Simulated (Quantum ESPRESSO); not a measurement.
# CaTiO3 (perovskite at 1598 K, I4/mcm): the O K absorption edge, part 2 of 4

What does one-electron theory with a core hole give for the O K edge of CaTiO3 (perovskite at 1598 K, I4/mcm)?

Quantum ESPRESSO 7.5; X-ray absorption near-edge structure, plane-wave PAW PBEsol, one-electron final states by a Lanczos continued fraction.

So far. Step 2 (Ground state of the crystal): The mesh shows a gap of 1.91 eV, so the hole is first treated in a charged cell, without the excited electron. Step 3 (Spectrum without a core hole, O atom 5): Main maxima below 24 eV (height): 1.9 eV (1.47), 5.1 eV (2.16), 9.9 eV (0.89), 11.7 eV (1.02), 14.8 eV (2.16) and 21.0 eV (1.11). A K edge sees empty p states; the first features are O p mixed into the empty d states of the Ti neighbours, and the broad ones above probably into the cations' higher empty bands.

## Step 5: Spectrum without a core hole, O atom 9

This cheap baseline ignores the attraction of the hole: it shows the absorber's empty states as they are in the ground state.

The absorber has 2 Ti at 1.95 Å (linear, site symmetry 422).

Contents of xspectra.in:

```
&input_xspectra
   calculation='xanes_dipole', edge='K'
   prefix='x', outdir='tmp', xiabs=5, xe0=9.8451
   xonly_plot=.false., x_save_file='xanes.sav'
   xniter=3000, xcheck_conv=20, xerror=0.005
   xcoordcrys=.false., xepsilon(1)=1, xepsilon(2)=0, xepsilon(3)=0
/
&plot
   xnepoint=413, xemin=-10, xemax=45, terminator=.true., cut_occ_states=.true.
   xgamma=0.4
/
&pseudos
   filecore='../O.wfc'
/
&cut_occ
   cut_desmooth=0.1, cut_stepl=0.05, cut_stepu=0.05, cut_ierror=1e-5
/
6 6 6 0 0 0
```

The run is started by

```
OMP_NUM_THREADS=1 mpirun --oversubscribe --bind-to none -np 4 xspectra.x -nk 4 -in xspectra.in > xspectra.out
```

Output:

```text
     [... banner and references ...]
Reading input_file

     calculation: xanes_dipole

     xepsilon  [cartesian coordinates]:   1.000000   0.000000   0.000000

     xonly_plot: FALSE
        => complete calculation: Lanczos + spectrum plot

     filecore (core-wavefunction file): ../O.wfc

     main plot parameters:
        cut_occ_states: TRUE
        gamma_mode:  constant
        -> using xgamma [eV]:  0.40
        xemin [eV]: -10.00
        xemax [eV]:  45.00
        xnepoint:  413
        xe0 [eV]:   9.845100 (energy zero read in input file)

[...]
Results of STEP 1 successfully written in x_save_file
     x_save_file name:
     ->  xanes.sav
     x_save_file version:  2

     ... End STEP 1 ...

     ... Begin STEP 2 ...

     The spectrum is calculated using the following parameters:
        xe0 [eV]:    9.8451
        the occupied states are elimintate from the spectrum
        xemin [eV]: -10.00
        xemax [eV]:  45.00
        xnepoint:  413
        constant broadening parameter [eV]:    0.400
        Core level energy [eV]:  -543.1
         (from electron binding energy of neutral atoms in X-ray data booklet)

     Cross-section successfully written in xanes.dat

     ... End STEP 2 ...

                                END JOB XSpectra
```

Wall time 1.7 min (4 MPI ranks of AMD EPYC 9R45, shared host); peak memory 0.27 GiB.

The O K spectrum, O atom 9, no core hole (energy from the lowest empty level; intensity scaled to a mean of 1 over the first 20 eV; the points at xe0, where the cut of filled states can leave a spike, are interpolated; polarised curves are means over the symmetry-equivalent atoms):

```csv
E (eV),isotropic,ε ⊥ c,ε ∥ c
-2.0,0.05,0.06,0.03
-1.4,0.07,0.08,0.04
-0.8,0.10,0.13,0.05
-0.2,0.17,0.22,0.07
0.4,0.38,0.51,0.12
1.0,0.76,1.06,0.16
1.6,1.31,1.87,0.19
2.2,1.21,1.69,0.25
2.8,0.64,0.71,0.52
3.4,0.75,0.63,1.00
4.0,1.19,1.10,1.36
4.6,1.93,1.78,2.25
5.2,2.10,1.90,2.50
5.8,1.53,0.96,2.66
6.4,1.27,0.80,2.20
7.0,0.94,0.99,0.83
7.6,0.93,1.20,0.40
8.2,0.66,0.84,0.29
8.8,0.74,0.98,0.27
9.4,0.84,1.13,0.25
10.0,0.88,1.19,0.26
10.6,0.84,1.13,0.27
11.2,0.84,1.10,0.31
11.8,0.92,1.16,0.43
12.4,0.84,0.97,0.58
13.0,0.83,0.73,1.04
13.6,1.15,0.57,2.30
14.2,1.51,0.65,3.22
14.8,2.15,0.79,4.86
15.4,1.26,0.63,2.51
16.0,0.72,0.46,1.24
16.6,0.59,0.52,0.73
17.2,0.68,0.77,0.50
17.8,0.75,0.96,0.35
18.4,0.64,0.83,0.26
19.0,0.67,0.86,0.27
19.6,0.70,0.89,0.31
20.2,0.75,0.96,0.34
20.8,0.94,1.22,0.37
21.4,0.99,1.29,0.39
22.0,0.87,1.07,0.46
22.6,0.93,1.18,0.43
23.2,0.79,0.98,0.42
23.8,0.51,0.60,0.34
24.4,0.39,0.44,0.29
25.0,0.36,0.37,0.34
25.6,0.36,0.33,0.41
26.2,0.39,0.38,0.42
26.8,0.40,0.41,0.39
27.4,0.41,0.43,0.37
28.0,0.53,0.60,0.38
28.6,0.55,0.63,0.39
29.2,0.51,0.54,0.46
29.8,0.51,0.49,0.55
30.4,0.49,0.44,0.60
31.0,0.53,0.47,0.64
31.6,0.49,0.50,0.47
```

Main maxima below 24 eV (height): 1.9 eV (1.47), 5.1 eV (2.15), 11.7 eV (0.92), 14.8 eV (2.15), 21.2 eV (1.01) and 22.7 eV (0.95). 

## Step 6: Another broadening

The final state's lifetime shortens with energy, so measured features broaden above the edge; the saved Lanczos coefficients are redrawn with a width that grows.

Contents of xspectra_plot.in:

```
&input_xspectra
   calculation='xanes_dipole', edge='K'
   prefix='x', outdir='tmp', xiabs=5, xe0=9.8451
   xonly_plot=.true., x_save_file='xanes.sav'
   xniter=3000, xcheck_conv=20, xerror=0.005
   xcoordcrys=.false., xepsilon(1)=1, xepsilon(2)=0, xepsilon(3)=0
/
&plot
   xnepoint=413, xemin=-10, xemax=45, terminator=.true., cut_occ_states=.true.
   gamma_mode='variable', gamma_energy(1)=4, gamma_energy(2)=25, gamma_value(1)=0.3, gamma_value(2)=2.5
/
&pseudos
   filecore='../O.wfc'
/
&cut_occ
   cut_desmooth=0.1, cut_stepl=0.05, cut_stepu=0.05, cut_ierror=1e-5
/
6 6 6 0 0 0
```

The run is started by

```
OMP_NUM_THREADS=1 xspectra.x -in xspectra_plot.in > xspectra_plot.out
```

Output:

```text
     [... banner and references ...]
Reading input_file
     -------------------------------------------------------------------------

     calculation: xanes_dipole

     xonly_plot: TRUE
        => only the spectrum plot

     main plot parameters:
        cut_occ_states: TRUE
        gamma_mode:  variable
        -> first, constant up to point ( 4.00, 0.30) [eV]
        -> then, linear up to point (25.00, 2.50) [eV]
        -> finally, constant up to xemax
        xemin [eV]: -10.00
        xemax [eV]:  45.00
        xnepoint:  413
[...]
xemin [eV]: -10.00
        xemax [eV]:  45.00
        xnepoint:  413
        energy-dependent broadening parameter:
         -> first, constant up to point ( 4.00, 0.30) [eV]
         -> then, linear up to point (25.00, 2.50) [eV]
         -> finally, constant up to xemax
        Core level energy [eV]:  -543.1
         (from electron binding energy of neutral atoms in X-ray data booklet)

     Cross-section successfully written in xanes.dat

     -------------------------------------------------------------------------
                                END JOB XSpectra
     -------------------------------------------------------------------------
[key lines of the parts left out:]
Fermi level [eV]:   8.8898
```

The job ended after 4.6 s (1 MPI rank; peak memory 0.05 GiB).

With a Lorentzian half width 0.3 eV up to 4 eV, rising linearly to 2.5 eV at 25 eV (counted from xe0, 1.0 eV below the zero used here), the maxima are 1.9 eV (1.69), 4.9 eV (2.03) and 14.5 eV (1.20).

## Step 7: Cell without a hole, the energy reference

The photon energy needs a difference of total energies, so the cell and mesh of the coming hole run are first run without a hole.

Contents of scf.in:

```
&control
   calculation='scf', prefix='x', pseudo_dir='../pp', outdir='tmp', tprnfor=.true.
/
&system
   ibrav=0, nat=10, ntyp=3, nbnd=44
   ecutwfc=52, ecutrho=560
   occupations='fixed'
/
&electrons
   conv_thr=1.0e-07, electron_maxstep=120
   mixing_beta=0.5
/
ATOMIC_SPECIES
Ti 1.0 Ti.pbesol-spn-kjpaw.UPF
Ca 1.0 Ca.pbesol-spn-kjpaw.UPF
O 1.0 O.pbesol-n-kjpaw.UPF
CELL_PARAMETERS angstrom
  -5.49840000 0.00000000 0.00000000
  0.00000000 5.49840000 0.00000000
  2.74920000 -2.74920000 -3.89140000
ATOMIC_POSITIONS crystal
Ti   0.50000000 0.50000000 0.00000000
Ti   0.00000000 0.00000000 0.00000000
Ca   0.25000000 0.75000000 0.50000000
Ca   0.75000000 0.25000000 0.50000000
O    0.27160000 0.77160000 0.00000000
O    0.22840000 0.27160000 0.00000000
O    0.72840000 0.22840000 0.00000000
O    0.77160000 0.72840000 0.00000000
O    0.25000000 0.25000000 0.50000000
O    0.75000000 0.75000000 0.50000000
K_POINTS automatic
5 5 5 0 0 0
```

The run is started by

```
OMP_NUM_THREADS=1 mpirun --oversubscribe --bind-to none -np 4 pw.x -nk 4 -in scf.in > scf.out
```

Output:

```text
     [... banner and references ...]
[banner, memory and clock lines left out]
using ibrav=0 with symmetry is DISCOURAGED, use correct ibrav instead

     G-vector sticks info

     bravais-lattice index     =            0
     lattice parameter (alat)  =      10.3905  a.u.
     unit-cell volume          =     793.9171 (a.u.)^3
     number of atoms/cell      =           10
     number of atomic types    =            3
     number of electrons       =        80.00
[...]
Forces acting on atoms (cartesian axes, Ry/au):

     atom    1 type  1   force =     0.00000000    0.00000000   -0.00000000
     atom    2 type  1   force =     0.00000000    0.00000000   -0.00000000
     atom    3 type  2   force =     0.00000000    0.00000000    0.00000000
[...]
atom    9 type  3   force =     0.00000000    0.00000000   -0.00000000
     atom   10 type  3   force =     0.00000000    0.00000000   -0.00000000

     Total force =     0.023639     Total SCF correction =     0.000013

     XML data file, charge density, pseudopotentials, collected wavefunctions
[key lines of the parts left out:]
!    total energy              =    -875.53787178 Ry
convergence has been achieved in  21 iterations
```

The job ended after 46 s (4 MPI ranks; peak memory 0.31 GiB).

Reference energy: -95664.878 eV with the cores included.

## Step 8: The atom with a core hole

The frozen core must hold the hole, so the absorber gets a data set of its own.

Contents of O.pbesol-n-kjpaw-1sch.ld1.in:

```
&input
   title='O', zed=8., rel=1, iswitch=3, dft='PBESOL',
   config='1s1 2s2 2p5'
/
&inputp
   file_pseudopw='O.pbesol-n-kjpaw-1sch.UPF', author='',
   lpaw=.true.,
   pseudotype=3,
   lloc=-1,
   rcloc=1.1,
   which_augfun='PSQ',
   rmatch_augfun_nc=.true.,
   nlcc=.true.,
   new_core_ps=.true.,
   rcore=0.7,
   tm=.true.,
   zval=7,
   lgipaw_reconstruction=.true., use_paw_as_gipaw=.true.
/
4
2S  1  0  2.00  0.00  1.00  1.30  0.0
2S  1  0  0.00  1.00  1.00  1.30  0.0
2P  2  1  5.00  0.00  0.90  1.35  0.0
2P  2  1  0.00  0.05  0.90  1.35  0.0
```

The run is started by

```
ld1.x < O.pbesol-n-kjpaw-1sch.ld1.in > O.pbesol-n-kjpaw-1sch.ld1.out
```

Output:

```text
     [... banner and references ...]
PAW data will be used for GIPAW calculation
     --------------------------- All-electron run ----------------------------

     O
     scalar relativistic calculation

     atomic number is  8.00
     dft =PBESOL   lsd =0 sic =0 latt =0  beta=0.20 tr2=1.0E-14
     Exchange-correlation= PBESOL
                           (   1   4  10   8   0   0   0)
     mesh =1095 r(mesh) =  99.04343 a.u. xmin = -7.00 dx = 0.01250
     1 Ry =  13.60569312 eV, c = 137.03599908

     n l     nl                  e(Ry)          e(Ha)          e(eV)
     1 0     1S 1( 1.00)       -42.0918       -21.0459      -572.6886
     2 0     2S 1( 2.00)        -1.9341        -0.9671       -26.3152
     2 1     2P 1( 5.00)        -0.8492        -0.4246       -11.5534

     final scf error:  8.2E-15 reached in  21 iterations

     Etot =    -110.333738 Ry,     -55.166869 Ha,   -1501.166978 eV

     Ekin =     109.962805 Ry,      54.981402 Ha,    1496.120179 eV
     Encl =    -271.267939 Ry,    -135.633970 Ha,   -3690.788338 eV
     Eh   =      64.057535 Ry,      32.028767 Ha,     871.547163 eV
     Exc  =     -13.086138 Ry,      -6.543069 Ha,    -178.045982 eV

     normalization and overlap integrals

     s(1S/1S) =  1.000000  <r> =   0.1927  <r2> =    0.0500  r(max) =   0.1266
     s(1S/2S) = -0.000242
     s(2S/2S) =  1.000000  <r> =   1.0681  <r2> =    1.3914  r(max) =   0.8151
     s(2P/2P) =  1.000000  <r> =   1.0976  <r2> =    1.6046  r(max) =   0.7104

     ------------------------ End of All-electron run ------------------------

     --------------------- Generating PAW atomic setup --------------------

      Generating local potential from pseudized AE potential:
      Matching radius rcloc =   1.1000

[...]
(   1   4  10   8   0   0   0)
     mesh =1095 r(mesh) =  99.04343 a.u. xmin = -7.00 dx = 0.01250
     1 Ry =  13.60569312 eV, c = 137.03599908

     n l     nl                  e(Ry)          e(Ha)          e(eV)
[...]
final scf error:  8.2E-15 reached in  21 iterations

     Etot =    -110.333738 Ry,     -55.166869 Ha,   -1501.166978 eV

     Ekin =     109.962805 Ry,      54.981402 Ha,    1496.120179 eV
     Encl =    -271.267939 Ry,    -135.633970 Ha,   -3690.788338 eV
     Eh   =      64.057535 Ry,      32.028767 Ha,     871.547163 eV
     Exc  =     -13.086138 Ry,      -6.543069 Ha,    -178.045982 eV

     normalization and overlap integrals

     s(1S/1S) =  1.000000  <r> =   0.1927  <r2> =    0.0500  r(max) =   0.1266
     s(1S/2S) = -0.000242
     s(2S/2S) =  1.000000  <r> =   1.0681  <r2> =    1.3914  r(max) =   0.8151
     s(2P/2P) =  1.000000  <r> =   1.0976  <r2> =    1.6046  r(max) =   0.7104

     ------------------------ End of All-electron run ------------------------

     ---------------------- Testing the pseudopotential ----------------------

     O
     scalar relativistic calculation

     atomic number is  8.00   valence charge is  7.00
     dft = SLA  PW   PSX  PSC   lsd =0 sic =0 latt =0  beta=0.20 tr2=1.0E-14
     mesh =1095 r(mesh) =  99.04343 xmin = -7.00 dx = 0.01250

     n l     nl             e AE (Ry)        e PS (Ry)    De AE-PS (Ry)
     1 0     2S   1( 2.00)       -1.93413       -1.93414        0.00000
     2 1     2P   1( 5.00)       -0.84916       -0.84916        0.00001

     eps = 5.7E-15  iter =  4

     Etot =    -110.333738 Ry,     -55.166869 Ha,   -1501.166978 eV
     Etotps =   -51.199817 Ry,     -25.599909 Ha,    -696.609003 eV

     Ekin =      48.281940 Ry,      24.140970 Ha,     656.909256 eV
     Encl =    -128.188769 Ry,     -64.094385 Ha,   -1744.097059 eV
     Ehrt =      41.793146 Ry,      20.896573 Ha,     568.624721 eV
     Ecxc =     -13.086134 Ry,      -6.543067 Ha,    -178.045921 eV
     (Ecc =      -0.074215 Ry,      -0.037107 Ha,      -1.009745 eV)

     ---------------------- End of pseudopotential test ----------------------
```

Run time: 0.71 s. Hardware: 1 MPI rank; peak memory 0.12 GiB.

Removing the core electron and adding it to the valence shell costs the free atom 532.9 eV.

## Step 9: Cell with FCH, O atom 5

The holes are 5.5 Å apart. The excited electron is left out and a uniform background balances the charge.

Changes to scf.in since step 7:

```diff
@@ -4,5 +4,6 @@
 &system
-   ibrav=0, nat=10, ntyp=3, nbnd=44
+   ibrav=0, nat=10, ntyp=4, nbnd=44
    ecutwfc=52, ecutrho=560
    occupations='fixed'
+   tot_charge=1
 /
@@ -15,2 +16,3 @@
 Ca 1.0 Ca.pbesol-spn-kjpaw.UPF
+O0 1.0 O.pbesol-n-kjpaw-1sch.UPF
 O 1.0 O.pbesol-n-kjpaw.UPF
@@ -25,3 +27,3 @@
 Ca   0.75000000 0.25000000 0.50000000
-O    0.27160000 0.77160000 0.00000000
+O0   0.27160000 0.77160000 0.00000000
 O    0.22840000 0.27160000 0.00000000
```

The run is started by

```
OMP_NUM_THREADS=1 mpirun --oversubscribe --bind-to none -np 4 pw.x -nk 4 -in scf.in > scf.out
```

Output:

```text
     [... banner and references ...]
[banner, memory and clock lines left out]
using ibrav=0 with symmetry is DISCOURAGED, use correct ibrav instead

     G-vector sticks info

     bravais-lattice index     =            0
     lattice parameter (alat)  =      10.3905  a.u.
     unit-cell volume          =     793.9171 (a.u.)^3
     number of atoms/cell      =           10
     number of atomic types    =            4
     number of electrons       =        80.00
     number of Kohn-Sham states=           44
     kinetic-energy cutoff     =      52.0000  Ry
     charge density cutoff     =     560.0000  Ry
     scf convergence threshold =      1.0E-07
     mixing beta               =       0.5000
     number of iterations used =            8  plain     mixing
     Exchange-correlation= SLA  PW   PSX  PSC
                           (   1   4  10   8   0   0   0)

     celldm(1)=  10.390470  celldm(2)=   0.000000  celldm(3)=   0.000000
     celldm(4)=   0.000000  celldm(5)=   0.000000  celldm(6)=   0.000000

     crystal axes: (cart. coord. in units of alat)
               a(1) = (  -1.000000   0.000000   0.000000 )
               a(2) = (   0.000000   1.000000   0.000000 )
               a(3) = (   0.500000  -0.500000  -0.707733 )

     reciprocal axes: (cart. coord. in units 2 pi/alat)
               b(1) = ( -1.000000  0.000000 -0.706481 )
               b(2) = (  0.000000  1.000000 -0.706481 )
               b(3) = (  0.000000  0.000000 -1.412962 )

     PseudoPot. #1 for Ti:     Pseudo is Projector augmented-wave + core cor, Zval = 12.0

     PseudoPot. #2 for Ca:     Pseudo is Projector augmented-wave + core cor, Zval = 10.0

     ../pp/O.pbesol-n-kjpaw-1sch.UPF
[...]
ethr =  3.68E-10,  avg # of iterations = 12.8

     total energy              =    -886.69104189 Ry
     estimated scf accuracy    <       0.00000157 Ry

     iteration # 18     ecut=    52.00 Ry     beta= 0.50
     Davidson diagonalization with overlap
     ethr =  3.68E-10,  avg # of iterations =  7.9

     End of self-consistent calculation

          k = 0.0000 0.0000-0.0000 (  5029 PWs)   bands (ev):

   -47.4699 -47.4648 -29.8430 -29.8251 -24.0399 -23.9507 -23.8454 -23.8376
   -23.7794 -23.7729 -12.0679 -11.0238 -10.9991 -10.9144 -10.8724 -10.8587
   -10.8438  -8.1330  -7.3322  -7.0827  -6.9438  -6.9150   1.4902   2.4494
     2.4612   4.4896   4.7481   4.8187   5.5093   5.5329   5.6296   6.7328
     6.7398   7.7660   7.8921   8.3159   8.3351   8.7782   8.8258   9.0597
    10.6622  10.6632  10.7784  12.7269

     [... bands of 26 further k-points ...]

     highest occupied, lowest unoccupied level (ev):     9.0597   10.6622

!    total energy              =    -886.69104210 Ry
     total all-electron energy =     -6992.663604 Ry
     estimated scf accuracy    <       0.00000002 Ry

     The total energy is the sum of the following terms:
     one-electron contribution =    -187.43830484 Ry
     hartree contribution      =     136.82851462 Ry
     xc contribution           =    -106.11720718 Ry
     ewald contribution        =    -436.00824974 Ry
     one-center paw contrib.   =    -293.95579496 Ry

     convergence has been achieved in  18 iterations

     Forces acting on atoms (cartesian axes, Ry/au):

     atom    1 type  1   force =    -0.09722089   -0.11512986   -0.00000000
     atom    2 type  1   force =     0.11512986    0.09722089   -0.00000000
     atom    3 type  2   force =    -0.00177395    0.00177395    0.00538668
[...]
atom    9 type  4   force =    -0.00174764    0.00174764   -0.00000000
     atom   10 type  4   force =    -0.00174764    0.00174764    0.00000000

     Total force =     0.214377     Total SCF correction =     0.000095

     XML data file, charge density, pseudopotentials, collected wavefunctions
```

Wall time 48 s (4 MPI ranks); peak memory 0.32 GiB; 3.2 min of CPU time.

Energy with the hole: -95140.035 eV, cores included.

[end of part 2 of 4]

[Banner, clock and machine lines of the logs are left out without a mark of their own.]

[Logs are printed without paths, hosts, clocks, repeated set-up lines and the standing remarks that a program may print on its own settings, such as how far it seeks lower states.]

[Hosts, paths, dates, database ids (printed as entryN), source tags and the programs' standing remarks are cut or masked in the printed files.]

[Lists of maxima count a maximum above −3 eV only where it reaches 4 % of the highest in the window and stands out from its surroundings by 2 % of it (1.5 % where it reaches 55 %); shoulders and weaker maxima are passed over, and of the rest the first, up to two pre-edge ones and the few strongest are named.]
